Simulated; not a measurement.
# Polarisability and absorbance of two-dimensional SiF4 (model structure), part 2 of 2

A sheet has no bulk dielectric constant, so the results for SiF4 (model structure) are given per area. The structure is a model built here, which may or may not match a known phase.

DFT, PBE, plane-wave PAW, default files, scalar-relativistic, independent-particle optical response without local fields.

So far. Step 3 (Ground state and bands): There is a gap, 6.79 eV on the path, so no carriers' term is needed.

## Step 4: Spectrum

With the density converged, the vertical transitions are summed over the zone.

This step: DFT, PBE, plane-wave PAW, default files, scalar-relativistic, independent-particle optical response without local fields.

input.yaml

```yaml
crystal:
  lattice:
    - [3.6059301811, 0.0, 0.0]
    - [3.6059301811, 3.6059301811, 0.0]
    - [0.0, 0.0, 18.19]
  atoms:
    - { symbol: Si, position: [0.0, 0.0, 0.5] }
    - { symbol: F, position: [0.5, 0.5, 0.5] }
    - { symbol: F, position: [0.5, 0.0, 0.5] }
    - { symbol: F, position: [0.0, 0.0, 0.5876694893] }
    - { symbol: F, position: [0.0, 0.0, 0.4123305107] }
kpoints:
  mp_grid: { grid: [10, 10, 1] }
scf:
  occupations: { method: fixed }
hamiltonian:
  xc: pbe
  pseudopotentials: { kind: paw }
output:
  optics:
    e_range: [0, 10]
    de: 0.05
    sigma: 0.1
    nscf_kmesh: { grid: [14, 14, 1] }
    bands: { spectra_wanted_up_to: 10 }
```

Command:

```
dft run input.yaml --threads 4 --pin off --max-ram 8192MiB --backend cpu --events-out ev --progress --plain --runs-dir out
```

Numbers of over 12 decimals in the logs are rounded to 6 here.

Output:

```text
[...]
Crystal: 5 atoms, lattice volume = 236.520 Å³
Basis set: ecut = 420 eV, 4581 PW (Γ)
Bands: 21, of which v1, the nominal top of the filled ones, is band 16 counted from 1 (15 counted from 0)
Symmetry: 16 space group operations
[...]
k-points: 21 of 100
[...]
SCF iter   1: F=—  HF=-3872.844715 eV  |F-HF|=—  |Δ(HF+E_count)|=         —  Δρ=1.81e-3  dr2=5.77e-3  ethr=1.77e-3  ⟨swp⟩=5.2  Hψ=2306  notcnv=0  defer=52
[...]
SCF iter   9: F=-3872.845156 eV  HF=-3872.845156 eV  |F-HF|=3.18e-12  |Δ(HF+E_count)|=  2.27e-12  Δρ=1.37e-8  dr2=1.64e-13  ethr=1.00e-12  ⟨swp⟩=11.7  Hψ=2057  notcnv=0
SCF 1 converged in 9 iterations: F = -3872.845156 eV  dr2 = 1.64e-13
[...]
output.optics: what the bands over the 27 summed would add to eps1, eps2 and the energy-loss function is held between a lower and an upper bound (12 Lanczos steps). eps1, eps2 and their loss function (loss_summed_bands) are given on every row as the summed bands alone make them. Along an axis, on a row where the two bounds hold the loss function to about 1 % of the greater of itself and 0.5 % of |1/eps|, its cell (loss_completed) is given, with the completed eps1 and eps2 that it is formed of (a cell that is left empty reads nan in the table and null in the record). The two bounds hold it so along every axis on all 201 rows up to 10.000 eV. [rest of the remark cut]
SCF converged after 9 iterations
Free energy (F): -3872.845156 eV
[...]
Internal energy: -3872.845156 eV  (E = F + TS)
E sigma→0 (E₀):  -3872.845156 eV
Fermi energy:    -7.937015 eV
[...]
--- Band table (eV; the first three rows and the last of 21) ---
  k-point 0: bands = [... 12 lower, -8.8968, -8.8968, -8.2618, -8.2618, -1.1490, 2.0859, 2.1600, 2.9008, ... 1 higher]
  k-point 1: bands = [... 12 lower, -8.8934, -8.7075, -8.3256, -8.2613, -0.9693, 2.1944, 2.2696, 3.0176, ... 1 higher]
  k-point 2: bands = [... 12 lower, -8.8843, -8.4846, -8.4022, -8.2594, -0.4645, 2.5213, 2.5964, 3.3646, ... 1 higher]
  k-point 20: bands = [... 12 lower, -9.0810, -9.0810, -7.9370, -7.9370, 2.9639, 2.9639, 4.4884, 5.4575, ... 1 higher]
```

Run time: 7.4 s. Hardware: 4 threads of Intel Xeon 6975P-C (Granite Rapids), shared host; peak memory 0.84 GiB; 28 s of CPU time.

Numbers from this step:

* static polarisability along x: 0.3978 Å
* onset (0.5 % absorbance, or the direct gap if higher): 7.113 eV
* strongest absorbance peak: 9.875 eV
* peak absorbance: 2.257 %
* least direct gap on the mesh: 7.113 eV
* bands summed: 27
* spectra valid up to: 14.50 eV
* program's estimate of the k-sum error in Im epsilon: 0.14 %
* electrons in the f-sum: 5.342

The absorbance of the free sheet, E ∥ x or y by photon energy; read off at these points:

```tsv
photon energy (eV)	absorbance of the free sheet, E ∥ x or y (%)
6.750	0
7.000	0.0561
7.250	0.977
7.300	0.990
7.500	0.950
7.750	0.903
8.000	0.862
8.250	0.825
8.500	0.797
8.750	0.836
9.000	1.76
9.250	1.79
9.500	1.85
9.750	2.06
9.900	2.24
10.000	2.00
```

The Im polarisability per area, E ∥ x or y by photon energy; read off at these points:

```tsv
photon energy (eV)	Im polarisability per area, E ∥ x or y (Å)
6.750	0
7.000	0.0126
7.250	0.214
7.300	0.215
7.500	0.201
7.750	0.185
8.000	0.171
8.250	0.158
8.500	0.148
8.750	0.151
9.000	0.312
9.250	0.310
9.500	0.311
9.750	0.338
9.850	0.366
10.000	0.321
```

Re polarisability per area, E ∥ x or y against photon energy:

photon energy (eV), Re polarisability per area, E ∥ x or y (Å) and a bar from the least value:
```
     0.00      0.398 
     0.25      0.398 
     0.50      0.398 
     0.75      0.399 
     1.00      0.400 
     1.25      0.401 
     1.50      0.402 
     1.75      0.404 #
     2.00      0.406 #
     2.25      0.408 #
     2.50      0.410 #
     2.75      0.413 ##
     3.00      0.416 ##
     3.25      0.420 ##
     3.50      0.424 ###
     3.75      0.428 ###
     4.00      0.433 ####
     4.25      0.438 ####
     4.50      0.444 #####
     4.75      0.451 ######
     5.00      0.459 ######
     5.25      0.468 #######
     5.50      0.478 #########
     5.75      0.490 ##########
     6.00      0.505 ###########
     6.25      0.523 #############
     6.50      0.548 ################
     6.75      0.585 ####################
     7.00      0.681 ##############################
     7.25      0.653 ###########################
     7.50      0.568 ##################
     7.75      0.541 ###############
     8.00      0.534 ##############
     8.25      0.541 ###############
     8.50      0.565 ##################
     8.75      0.642 ##########################
     9.00      0.621 ########################
     9.25      0.554 #################
     9.50      0.532 ##############
     9.75      0.520 #############
    10.00      0.417 ##
```

The absorbance of the free sheet, E ∥ x or y has its highest peak at 9.9 eV. 

## Step 5: Static response with local fields

A static field by perturbation theory: the induced potential is included, and the Born charges come with it.

This step: DFT, PBE, plane-wave PAW, default files, scalar-relativistic, static field response by perturbation theory with local fields.

input.yaml, the sections that differ from step 4:

```yaml
crystal:
  lattice:
    - [3.6059301811, 0.0, 0.0]
    - [3.6059301811, 3.6059301811, 0.0]
    - [0.0, 0.0, 18.19]
  atoms:
    - { symbol: Si, position: [0.0, 0.0, 0.5] }
    - { symbol: F, position: [0.5, 0.5, 0.5] }
    - { symbol: F, position: [0.5, 0.0, 0.5] }
    - { symbol: F, position: [0.0, 0.0, 0.5876694893] }
    - { symbol: F, position: [0.0, 0.0, 0.4123305107] }
  periodic: [true, true, false]
dielectric: {}
# kpoints, scf, hamiltonian: as in step 4
# output: removed
```

Output:

```text
[...]
Warning: crystal.symmetry: narrowed to the stabiliser of the run's FFT grids — unitary ops 16 → 8. A dielectric: run reduces its k-points by its symmetry operations and, unless it solves one direction alone, fills in the field directions that it does not solve by them, which is exact only for operations that map its FFT grids onto themselves: under any other, a row that it fills in would bear another direction's share of the grids' error, or an atom's Born charges a like atom's. Excluded: 8 operations. The run can therefore solve more perturbations, solve them on more k-points, or both, and cost more. [rest of the remark cut]
[...]
Crystal: 5 atoms, lattice volume = 392.407 Å³
Basis set: ecut = 420 eV, 7597 PW (Γ), exchange–correlation on 50×100×432 points (8 copies of the dense FFT grid, shifted against one another)
Bands: 21, of which v1, the nominal top of the filled ones, is band 16 counted from 1 (15 counted from 0)
Symmetry: 16 space group operations
k-points: 36 of 100 (irreducible under 2 space group operations, time reversal used)
[...]
SCF iter   1: F=—  HF=-3872.844605 eV  |F-HF|=—  |Δ(HF+E_count)|=         —  Δρ=1.40e-3  dr2=5.69e-3  ethr=1.77e-3  ⟨swp⟩=6.2  Hψ=4502  notcnv=0  defer=81
[...]
SCF iter   8: F=-3872.844127 eV  HF=-3872.844127 eV  |F-HF|=3.91e-10  |Δ(HF+E_count)|=  4.47e-10  Δρ=1.82e-7  dr2=4.45e-11  ethr=1.00e-12  ⟨swp⟩=15.4  Hψ=5291  notcnv=0
SCF 1 converged in 8 iterations: F = -3872.844127 eV  dr2 = 4.45e-11
[...]
DFPT response loops at Γ: preconditioner auto → none (the input reference at scf.mixing.eps_inf says where Resta's filter doesn't serve); β = 0.50; Broyden in place of MSR1
SCF converged after 8 iterations
Free energy (F): -3872.844127 eV
[...]
Internal energy: -3872.844127 eV  (E = F + TS)
E sigma→0 (E₀):  -3872.844127 eV
Fermi energy:    -10.656986 eV
[...]
--- Band table (eV; the first three rows and the last of 36) ---
  k-point 0: bands = [... 12 lower, -11.6168, -11.6168, -10.9818, -10.9818, -3.8685, -0.6423 (-0.6425°), -0.5316 (-0.5320°), 0.2959, ... 1 higher]
  k-point 1: bands = [... 12 lower, -11.6134, -11.4274, -11.0455, -10.9812, -3.6889, -0.5335 (-0.5337°), -0.4222 (-0.4226°), 0.4127, ... 1 higher]
  k-point 2: bands = [... 12 lower, -11.6042, -11.2045, -11.1221, -10.9794, -3.1841, -0.2059 (-0.2062°), -0.0966 (-0.0969°), 0.7603, ... 1 higher]
  k-point 35: bands = [... 12 lower, -11.5870, -11.5799, -10.9728, -10.6780, -1.0885, 0.8506, 1.8261 (1.8261°), 1.8971, ... 1 higher]
  ° read free of the cell's end (the report's vacuum.weakly_bound_levels)
--- Dielectric response (ions clamped): 2 representative field directions + reference, on 36 of 100 k-points (Σ response iterations 15) ---
  ε∞ (high-frequency dielectric tensor):
        1.157429     0.000000     0.000000
       -0.000000     1.157429     0.000000
        0.000000     0.000000     1.077018
  α∞ (the layer's polarisability for a field applied outside it; Å, Gaussian; ε∞ is over the cell's 30.179 Å):
        0.378075     0.000000     0.000000
       -0.000000     0.378075     0.000000
        0.000000     0.000000     0.184964
  Born effective charges Z* (e; rows j = field, columns β = displacement):
    site 0:
         4.19299    0.00000    0.00000
         0.00000    4.19299   -0.00000
         0.00000    0.00000    1.55922
    site 1:
        -0.57365   -0.00000    0.00000
        -0.00000   -2.24052   -0.00000
         0.00000    0.00000   -0.26605
    site 2:
        -2.24052    0.00000    0.00000
         0.00000   -0.57365   -0.00000
         0.00000    0.00000   -0.26605
    site 3:
        -0.68941   -0.00000   -0.00000
         0.00000   -0.68941   -0.00000
         0.00000    0.00000   -0.51356
    site 4:
        -0.68941    0.00000    0.00000
        -0.00000   -0.68941    0.00000
         0.00000    0.00000   -0.51356
  Z* charge neutrality: 3.181e-5 e pre-enforcement
  k-mesh period / interband length: 30.2 Å / 0.70 Å = 43.29 at k = (0.0000, 0.0000, 0.0000), direct gap 7.113 eV — 14 or more, which is no proof of convergence; an axis of the mesh has one division: compare the results on two meshes, or along an axis of vacuum in a longer cell
```

Wall time 17 s (4 threads); peak memory 1.6 GiB.

This step gave:

```
static polarisability along x : 0.3781 Å
```

Polarisability per area with local fields (Å):

```
0.3781 0.0000 0.0000
0.0000 0.3781 0.0000
0.0000 0.0000 0.1850
```

Diagonal elements. Born, by row:

```tsv
atom	Z*xx (e)	Z*yy (e)	Z*zz (e)
Si1	4.193	4.193	1.559
F2	-0.574	-2.241	-0.266
F3	-2.241	-0.574	-0.266
F4	-0.689	-0.689	-0.514
F5	-0.689	-0.689	-0.514
```

The principal values of the polarisability per area with local fields are 0.1850, 0.3781 and 0.3781 Å.

## Step 6: Summary of results

```
gap on the path                                                   : 6.79 eV
least direct gap on the path                                      : 7.11 eV
static polarisability along x                                     : 0.398 Å
onset (0.5 % absorbance, or the direct gap if higher)             : 7.11 eV
strongest absorbance peak                                         : 9.88 eV
peak absorbance                                                   : 2.26 %
static polarisability along x (static response with local fields) : 0.378 Å
```

What this shows: At this level (PBE, independent particles) the SiF4 sheet has a static in-plane polarisability of 0.40 Å (0.38 Å with local fields) and absorbs 0.0 % of green light at normal incidence. The gap is indirect (6.79 eV), so absorption without phonons can begin only at the direct gap of 7.11 eV. In the base run the highest peak of the absorbance is 2.3 % of normally incident light, at 9.88 eV (E ∥ x, up to 10 eV). With local fields and the functional's kernel the static response is 0.378 against 0.398 for independent particles (-5 %). In the base spectrum excitons and phonon-assisted transitions are missing, and so are local fields; PBE gaps are as a rule too small, which pulls the onset down and the polarisability up. In the base run ε includes the program's bounded estimate of what the bands above those summed add. In the base run the cell is 18.2 Å high, and the in-plane polarisability is (ε − 1) times that height over 4π; a run in another cell uses its own height.

[Logs are printed without paths, hosts, clocks, repeated set-up lines and the standing remarks that a program may print on its own settings, such as how far it seeks lower states.]

[Hosts, paths, dates, database ids (printed as entryN), source tags and the programs' standing remarks are cut or masked in the printed files.]
